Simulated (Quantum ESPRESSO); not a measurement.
## CsH (Fm-3m): phonon frequency against volume, with a fit

Wanted: a fit of frequency against volume for CsH (Fm-3m), tested on a run that is left out of it.

Calculated with Quantum ESPRESSO 7.5; DFT LDA, scalar-relativistic, plane waves, PseudoDojo norm-conserving pseudopotentials.

The database entry behind the starting cell differs from later determinations by our own check (0.1 to 0.3 % short, probably kX units), so it need not match the best structure at ambient conditions.

## 1. The relaxed structure

It takes space group Fm-3m (No. 225, cubic). Conventional cell: a = 6.094 Å, b = 6.094 Å, c = 6.094 Å, α = 90.00°, β = 90.00°, γ = 90.00°. Cs has 6 H at 3.05 Å nearest. Nearest to H lie 6 Cs at 3.05 Å. Farther neighbours are not listed.

This is the cell after its relaxation at this level of theory, not the database cell from which that began.

## 2. Runs at several volumes

The relaxed cell is scaled uniformly; in this structure symmetry fixes all atoms, so nothing has to be relaxed anew. Each volume gets a ground state and a response at Γ. The mode followed is the highest one without the macroscopic field, of symmetry T1u; longitudinal polar modes lie higher. Cutoff 81 Ry, k mesh 8×8×8.

From the response at V/V₀ = 0.94:

The log of the run:

```text
[banners, grids, parts of the stress and lines that vanish by symmetry left out]
Program PHONON v.7.5
     Reading xml data from directory:

[...]
Exchange-correlation= PW
                           (   1   4   0   0   0   0   0)
[...]
kinetic-energy cut-off    =      81.0000  Ry
     charge density cut-off    =     324.0000  Ry
     convergence threshold     =      1.0E-18
[...]
Exchange-correlation= PW
                           (   1   4   0   0   0   0   0)
[...]
q = (   0.0000000   0.0000000   0.0000000 )
     49 Sym.Ops. (with q -> -q+G )
     G cutoff = 1044.3819  (  35557 G-vectors)     FFT grid: ( 45, 45, 45)
     number of k points=    29
[...]
Mode symmetry, O_h (m-3m)  point group:
[...]
Dielectric constant
[...]
End of electric fields calculation
          Dielectric constant in cartesian axis
          (       3.796844428       0.000000000       0.000000000 )
          (       0.000000000       3.796844428       0.000000000 )
          (       0.000000000       0.000000000       3.796844428 )
          Effective charges (d Force / dE) in cartesian axis without acoustic sum rule applied (asr)
           atom    1  Cs    Mean Z*:        1.16552
      Ex  (        1.16552        0.00000       -0.00000 )
      Ey  (        0.00000        1.16552        0.00000 )
      Ez  (       -0.00000        0.00000        1.16552 )
           atom    2  H     Mean Z*:       -1.16630
      Ex  (       -1.16630       -0.00000       -0.00000 )
      Ey  (       -0.00000       -1.16630        0.00000 )
      Ez  (       -0.00000        0.00000       -1.16630 )
          Effective charges Sum: Mean:       -0.00078
[...]
Effective charges (d Force / dE) in cartesian axis with asr applied:
           atom    1  Cs    Mean Z*:        1.16591
[...]
atom    2  H     Mean Z*:       -1.16591
[...]
Representation #   1 modes #   1   2   3
[...]
End of self-consistent calculation
     Convergence has been achieved
     Representation #   2 modes #   4   5   6
[...]
End of self-consistent calculation
     Convergence has been achieved
[...]
Dielectric constant in cartesian axis
          (       3.796844428       0.000000000       0.000000000 )
          (       0.000000000       3.796844428       0.000000000 )
          (       0.000000000       0.000000000       3.796844428 )
          Effective charges (d Force / dE) in cartesian axis without acoustic sum rule applied (asr)
           atom    1  Cs    Mean Z*:        1.16552
      Ex  (        1.16552        0.00000       -0.00000 )
      Ey  (        0.00000        1.16552        0.00000 )
      Ez  (       -0.00000        0.00000        1.16552 )
           atom    2  H     Mean Z*:       -1.16630
      Ex  (       -1.16630       -0.00000       -0.00000 )
      Ey  (       -0.00000       -1.16630        0.00000 )
      Ez  (       -0.00000        0.00000       -1.16630 )
          Effective charges Sum: Mean:       -0.00078
[...]
Effective charges (d Force / dE) in cartesian axis with asr applied:
           atom    1  Cs    Mean Z*:        1.16591
[...]
atom    2  H     Mean Z*:       -1.16591
[...]
q = (    0.000000000   0.000000000   0.000000000 )
[...]
freq (    1) =       0.020940 [THz] =       0.698478 [cm-1]
     freq (    2) =       0.020940 [THz] =       0.698478 [cm-1]
     freq (    3) =       0.020940 [THz] =       0.698478 [cm-1]
     freq (    4) =      14.981380 [THz] =     499.725040 [cm-1]
     freq (    5) =      14.981380 [THz] =     499.725040 [cm-1]
     freq (    6) =      14.981380 [THz] =     499.725040 [cm-1]
[...]
Mode symmetry, O_h (m-3m)  point group:
     freq (   1-   3) =          0.7  [cm-1]   --> T_1u G_15  G_4- I
     freq (   4-   6) =        499.7  [cm-1]   --> T_1u G_15  G_4- I

   JOB DONE.
```

One volume, V/V₀ = 1, is held back as a test.

```csv
V/V₀,volume (Å³/atom),pressure (GPa),ω (cm⁻¹)
0.94,26.590,0.83,499.73
0.97,27.439,0.39,475.93
1,28.288,0.00,held back
1.03,29.136,-0.34,430.49
1.06,29.985,-0.63,408.73
```

## 3. The fit

The mode Grüneisen parameter is γ = −d ln ω / d ln V.

```csv
ln(V/V₀),ln ω
-0.0619,6.2141
-0.0305,6.1653
0.0296,6.0649
0.0583,6.0131
```

A straight line through these points has the slope -1.672, so γ = 1.67; at V/V₀ = 1 it predicts ω = exp(6.1124 + 0.0000) = 451.44 cm⁻¹.

A parabola of pressure against ln V through V/V₀ = 0.97, 1 and 1.03 gives the bulk modulus B = −dP/d ln V = 12.0 GPa at V₀. With ω₀ from the fitted line the pressure coefficient follows as dω/dP = γ ω₀ / B = 1.67 × 451.4 / 12.0 = 62.9 cm⁻¹/GPa.

## 4. The run that was held back

The log of the run:

```text
[banners, grids, parts of the stress and lines that vanish by symmetry left out]
[banner, memory and clock lines left out]
Program PHONON v.7.5

[...]
Exchange-correlation= PW
                           (   1   4   0   0   0   0   0)
[...]
kinetic-energy cut-off    =      81.0000  Ry
     charge density cut-off    =     324.0000  Ry
     convergence threshold     =      1.0E-18
[...]
Exchange-correlation= PW
                           (   1   4   0   0   0   0   0)
[...]
q = (   0.0000000   0.0000000   0.0000000 )
     49 Sym.Ops. (with q -> -q+G )
     G cutoff = 1088.3638  (  37509 G-vectors)     FFT grid: ( 48, 48, 48)
     number of k points=    29
[...]
Mode symmetry, O_h (m-3m)  point group:
[...]
Dielectric constant
[...]
End of electric fields calculation
          Dielectric constant in cartesian axis
          (       3.603185557      -0.000000000       0.000000000 )
          (       0.000000000       3.603185557       0.000000000 )
          (       0.000000000       0.000000000       3.603185557 )
          Effective charges (d Force / dE) in cartesian axis without acoustic sum rule applied (asr)
           atom    1  Cs    Mean Z*:        1.14986
      Ex  (        1.14986        0.00000       -0.00000 )
      Ey  (        0.00000        1.14986        0.00000 )
      Ez  (       -0.00000        0.00000        1.14986 )
           atom    2  H     Mean Z*:       -1.15039
      Ex  (       -1.15039       -0.00000       -0.00000 )
      Ey  (       -0.00000       -1.15039        0.00000 )
      Ez  (       -0.00000        0.00000       -1.15039 )
[...]
Representation #   1 modes #   1   2   3
[...]
End of self-consistent calculation
     Convergence has been achieved
     Representation #   2 modes #   4   5   6
[...]
End of self-consistent calculation
     Convergence has been achieved
[...]
Dielectric constant in cartesian axis
          (       3.603185557      -0.000000000       0.000000000 )
          (       0.000000000       3.603185557       0.000000000 )
          (       0.000000000       0.000000000       3.603185557 )
          Effective charges (d Force / dE) in cartesian axis without acoustic sum rule applied (asr)
           atom    1  Cs    Mean Z*:        1.14986
      Ex  (        1.14986        0.00000       -0.00000 )
      Ey  (        0.00000        1.14986        0.00000 )
      Ez  (       -0.00000        0.00000        1.14986 )
           atom    2  H     Mean Z*:       -1.15039
      Ex  (       -1.15039       -0.00000       -0.00000 )
      Ey  (       -0.00000       -1.15039        0.00000 )
      Ez  (       -0.00000        0.00000       -1.15039 )
          Effective charges Sum: Mean:       -0.00053
[...]
Effective charges (d Force / dE) in cartesian axis with asr applied:
           atom    1  Cs    Mean Z*:        1.15012
[...]
atom    2  H     Mean Z*:       -1.15012
[...]
q = (    0.000000000   0.000000000   0.000000000 )
[...]
freq (    1) =       0.018730 [THz] =       0.624765 [cm-1]
     freq (    2) =       0.018730 [THz] =       0.624765 [cm-1]
     freq (    3) =       0.018730 [THz] =       0.624765 [cm-1]
     freq (    4) =      13.576473 [THz] =     452.862402 [cm-1]
     freq (    5) =      13.576473 [THz] =     452.862402 [cm-1]
     freq (    6) =      13.576473 [THz] =     452.862402 [cm-1]
[...]
Mode symmetry, O_h (m-3m)  point group:
     freq (   1-   3) =          0.6  [cm-1]   --> T_1u G_15  G_4- I
     freq (   4-   6) =        452.9  [cm-1]   --> T_1u G_15  G_4- I
```

It gives 452.86 cm⁻¹ against the predicted 451.44 cm⁻¹, a miss of 1 cm⁻¹.

## 5. Results

- mode Grüneisen parameter: 1.672
- bulk modulus: 12.0 GPa
- pressure coefficient: 62.9 cm⁻¹/GPa

What this shows: The highest optical mode of CsH (Fm-3m) without the LO-TO term stiffens by 62.9 cm⁻¹ a GPa near the relaxed volume, with γ = 1.67. The power law meets all 5 runs within 0.32 %; between neighbouring volumes γ runs from 1.55 to 1.81. Such a coefficient turns a measured shift of this mode into a hydrostatic stress; uniaxial or biaxial stress splits the mode and needs deformation potentials. These are harmonic values at zero temperature for the structure held cubic, which a run at Γ can't show to be stable; the bulk modulus rests on three points.

Wall times in the study that this comes from, which may hold more runs than are used here (LDA, CsH, 2 atoms, k-mesh 8×8×8, cutoff 81 Ry), all on 4 MPI ranks of Arm Neoverse V1, shared host:

| program | run | runs | wall time |
| --- | --- | --- | --- |
| Quantum ESPRESSO's pw.x | SCF | 5 | 8 to 8.7 s each |
| Quantum ESPRESSO's ph.x | phonons by linear response | 5 | 91 to 98 s each |

Each time is that of one step. Some steps read the files of earlier runs, which need not all be listed here.

[Host names and launcher messages were left out of these logs when they were recorded.]

[Logs are printed without paths, hosts, clocks, repeated set-up lines and the standing remarks that a program may print on its own settings, such as how far it seeks lower states.]

[Hosts, paths, dates, database ids (printed as entryN), source tags and the programs' standing remarks are cut or masked in the printed files.]
